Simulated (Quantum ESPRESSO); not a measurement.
# Canted and collinear textures of BaCoS2, part 2 of 2

Wanted: energies and final angles of several spin textures of BaCoS2

Quantum ESPRESSO 7.5; LDA; plane waves with GBRV 1.5 LDA potentials, no spin-orbit coupling.

So far, absolute magnetization (μB): step 2 (start 1: collinear parallel) 4.24; step 3 (start 2: random 1) 3.36.

### 4. Start 3: collinear alternating

Contents of pw.in:

```
&CONTROL
  calculation = 'scf'
  prefix = 'pwscf'
  outdir = './tmp'
  pseudo_dir = './pseudo'
  disk_io = 'nowf'
/
&SYSTEM
  ibrav = 0
  celldm(1) = 8
  nat = 8
  ntyp = 4
  ecutwfc = 34
  ecutrho = 238
  nbnd = 102
  occupations = 'smearing'
  smearing = 'fd'
  degauss = 0.00734986
  noncolin = .true.
  starting_magnetization(1) = 0
  starting_magnetization(2) = 0.1765
  angle1(2) = 0
  angle2(2) = 0
  starting_magnetization(3) = 0.1765
  angle1(3) = 180
  angle2(3) = 0
  starting_magnetization(4) = 0
/
&ELECTRONS
  conv_thr = 1.6d-08
  electron_maxstep = 150
  mixing_beta = 0.3
/
ATOMIC_SPECIES
Ba    137.3270 ba_lda_v1.uspp.F.UPF
Co1    58.9332 co_lda_v1.2.uspp.F.UPF
Co2    58.9332 co_lda_v1.2.uspp.F.UPF
S      32.0600 s_lda_v1.4.uspp.F.UPF
CELL_PARAMETERS alat
   0.7607683054095   -0.7668272397966    0.0000000000000
   0.7607683054095    0.7668272397966    0.0000000000000
   0.0000000000000    0.0000000000000    2.1119106737286
ATOMIC_POSITIONS crystal
Ba      0.7500000000    0.2500000000    0.1981000000
Ba      0.2500000000    0.7500000000    0.8019000000
Co1     0.7500000000    0.2500000000    0.5932000000
Co2     0.2500000000    0.7500000000    0.4068000000
S       0.7500000000    0.2500000000    0.8496000000
S       0.2500000000    0.7500000000    0.1504000000
S       0.7500000000    0.7500000000    0.5000000000
S       0.2500000000    0.2500000000    0.5000000000
K_POINTS automatic
3 3 2 0 0 0
```

Command:

```
> OMP_NUM_THREADS=1 mpirun -n 4 pw.x -nk 2 -in pw.in > pw.out
```

Log:

```text
     [... lines left out ...]
Program PWSCF v.7.5 starts
     [... lines left out ...]
     number of atoms/cell      =            8
     [... lines left out ...]
     number of electrons       =        78.00
     number of Kohn-Sham states=          102
     kinetic-energy cutoff     =      34.0000  Ry
     charge density cutoff     =     238.0000  Ry
     scf convergence threshold =      1.6E-08
     [... lines left out ...]
     Noncollinear calculation without spin-orbit
     [... lines left out ...]
      4 Sym. Ops. (no inversion) found ( 2 have fractional translation)
     [... lines left out ...]
     number of k points=     8  Fermi-Dirac smearing, width (Ry)=  0.0073
     [... lines left out ...]
     iteration # 18     ecut=    34.00 Ry     beta= 0.30
     [... lines left out ...]
     atom number    1 relative position :    0.7608  -0.3834   0.4184
     [... lines left out ...]
     magnetization :          0.000000   -0.000000    0.007204
     [... lines left out ...]
     atom number    2 relative position :    0.7608   0.3834   1.6935
[...]
magnetization :          0.000000   -0.000000   -0.007208
[...]
atom number    3 relative position :    0.7608  -0.3834   1.2528
[...]
magnetization :         -0.000000    0.000000    1.416550
[...]
atom number    4 relative position :    0.7608   0.3834   0.8591
[...]
magnetization :          0.000000    0.000000   -1.416402
     [... lines left out ...]
     atom number    5 relative position :    0.7608  -0.3834   1.7943
     [... lines left out ...]
     magnetization :          0.000000    0.000000    0.067397
     [... lines left out ...]
     atom number    6 relative position :    0.7608   0.3834   0.3176
     [... lines left out ...]
     magnetization :         -0.000000   -0.000000   -0.067386
     [... lines left out ...]
     atom number    7 relative position :    1.1412  -0.0000   1.0560
     [... lines left out ...]
     magnetization :          0.000000    0.000000    0.000000
     [... lines left out ...]
     atom number    8 relative position :    0.3804   0.0000   1.0560
     [... lines left out ...]
     magnetization :         -0.000000   -0.000000    0.000000
     [... lines left out ...]
     the Fermi energy is     8.3893 ev
!    total energy              =    -834.39410295 Ry
     estimated scf accuracy    <          8.7E-09 Ry
     smearing contrib. (-TS)   =      -0.01379271 Ry
     [... lines left out ...]
     total magnetization       =    -0.00    -0.00     0.00 Bohr mag/cell
     absolute magnetization    =     3.36 Bohr mag/cell
     convergence has been achieved in  18 iterations
```

Elapsed: 1.8 min, on 4 MPI ranks of Intel Xeon Platinum 8223CL at 3.00GHz (Skylake/Cascade Lake), shared host; peak memory 1 GiB.

Spin moment in the atom's sphere by atom:

```tsv
atom	x (μB)	y (μB)	z (μB)	size
Ba1	0.00	0.00	0.01	0.01
Ba2	0.00	0.00	-0.01	0.01
Co3	0.00	0.00	1.42	1.42
Co4	0.00	0.00	-1.42	1.42
S5	0.00	0.00	0.07	0.07
S6	0.00	0.00	-0.07	0.07
S7	0.00	0.00	0.00	0.00
S8	0.00	0.00	0.00	0.00
```

This step gave:

* smearing term TS: 0.1877 eV
* magnetization: 0, 0, 0 μB
* absolute magnetization: 3.361 μB
* final state: antiferromagnetic

### 5. Start 4: two sublattices 30 degrees apart

Changes to pw.in since step 4:

```diff
@@ -21,7 +21,7 @@
   starting_magnetization(2) = 0.1765
-  angle1(2) = 0
+  angle1(2) = 90
   angle2(2) = 0
   starting_magnetization(3) = 0.1765
-  angle1(3) = 180
-  angle2(3) = 0
+  angle1(3) = 90
+  angle2(3) = 30
   starting_magnetization(4) = 0
```

Log:

```text
     [... lines left out ...]
Program PWSCF v.7.5 starts
     [... lines left out ...]
     number of atoms/cell      =            8
     [... lines left out ...]
     number of electrons       =        78.00
     number of Kohn-Sham states=          102
     kinetic-energy cutoff     =      34.0000  Ry
     charge density cutoff     =     238.0000  Ry
     scf convergence threshold =      1.6E-08
     [... lines left out ...]
     Noncollinear calculation without spin-orbit
     [... lines left out ...]
      2 Sym. Ops. (no inversion) found ( 1 have fractional translation)
     [... lines left out ...]
     number of k points=    18  Fermi-Dirac smearing, width (Ry)=  0.0073
     [... lines left out ...]
     iteration # 30     ecut=    34.00 Ry     beta= 0.30
     [... lines left out ...]
     atom number    1 relative position :    0.7608  -0.3834   0.4184
     [... lines left out ...]
     magnetization :          0.006086    0.001639    0.000000
     [... lines left out ...]
     atom number    2 relative position :    0.7608   0.3834   1.6935
[...]
magnetization :          0.006090    0.001625   -0.000000
[...]
atom number    3 relative position :    0.7608  -0.3834   1.2528
[...]
magnetization :          1.623047    0.436553    0.000000
[...]
atom number    4 relative position :    0.7608   0.3834   0.8591
[...]
magnetization :          1.623789    0.433784   -0.000000
     [... lines left out ...]
     atom number    5 relative position :    0.7608  -0.3834   1.7943
     [... lines left out ...]
     magnetization :          0.097764    0.026277    0.000000
     [... lines left out ...]
     atom number    6 relative position :    0.7608   0.3834   0.3176
     [... lines left out ...]
     magnetization :          0.097800    0.026146   -0.000000
     [... lines left out ...]
     atom number    7 relative position :    1.1412  -0.0000   1.0560
     [... lines left out ...]
     magnetization :          0.103707    0.027798   -0.000000
     [... lines left out ...]
     atom number    8 relative position :    0.3804   0.0000   1.0560
     [... lines left out ...]
     magnetization :          0.103707    0.027798   -0.000000
     [... lines left out ...]
     the Fermi energy is     8.3144 ev
!    total energy              =    -834.39128895 Ry
     estimated scf accuracy    <          7.7E-09 Ry
     smearing contrib. (-TS)   =      -0.01643883 Ry
     [... lines left out ...]
     total magnetization       =     4.08     1.09    -0.00 Bohr mag/cell
     absolute magnetization    =     4.24 Bohr mag/cell
     convergence has been achieved in  30 iterations
```

The job ended after 5.5 min (4 MPI ranks; peak memory 1.1 GiB; 22 min of CPU time).

Spin moment in the atom's sphere by atom:

```tsv
atom	x (μB)	y (μB)	z (μB)	size
Ba1	0.01	0.00	0.00	0.01
Ba2	0.01	0.00	0.00	0.01
Co3	1.62	0.44	0.00	1.68
Co4	1.62	0.43	0.00	1.68
S5	0.10	0.03	0.00	0.10
S6	0.10	0.03	0.00	0.10
S7	0.10	0.03	0.00	0.11
S8	0.10	0.03	0.00	0.11
```

This step gave:

* smearing term TS: 0.2237 eV
* magnetization: 4.081, 1.094, 0 μB
* absolute magnetization: 4.244 μB
* final state: ferromagnetic

### 6. The textures together

Textures, by row:

```tsv
start	final state	energy over the lowest (meV a seeded atom)	smallest moment (μB)	largest moment (μB)	net moment (μB a cell)	angles to the first moment (degrees)
collinear parallel	ferromagnetic	19.14	1.681	1.681	4.225	0
random 1	antiferromagnetic	0.02572	1.417	1.417	0.01557	179
collinear alternating	antiferromagnetic	0	1.416	1.417	0	180
two sublattices 30 degrees apart	ferromagnetic	19.14	1.681	1.681	4.225	0
```

### 7. Results

* lowest start: random 1 and collinear alternating
* its final state: antiferromagnetic
* its moments: 1.42 μB
* its net moment: 0 μB a cell

In words: No finished start ends non-collinear. The mesh is coarse, so differences of some ten meV can be noise where moments are itinerant. Without spin–orbit coupling only the angles between moments matter. The cell holds only so many moments, so longer spirals cannot form in it. Energies are free energies at an electronic temperature of 1160 K, which lowers moments and differences where the moments are itinerant. No Hubbard term acts here. In such compounds local and semilocal functionals without one often delocalise the d electrons, and can shrink or lose moments and miss the size, sign and order of the couplings. The cutoff lies under the 40 Ry that these files are usually run at.

[Logs and program files are shortened in this print: banners, set-up blocks, solver, clock and traceback lines can be left out without a mark of their own.]

[Logs are printed without paths, hosts, clocks, repeated set-up lines and the standing remarks that a program may print on its own settings, such as how far it seeks lower states.]

[Hosts, paths, dates, database ids (printed as entryN), source tags and the programs' standing remarks are cut or masked in the printed files.]

[Where a cell is said to come from a database of computed structures, the database is the Materials Project.]
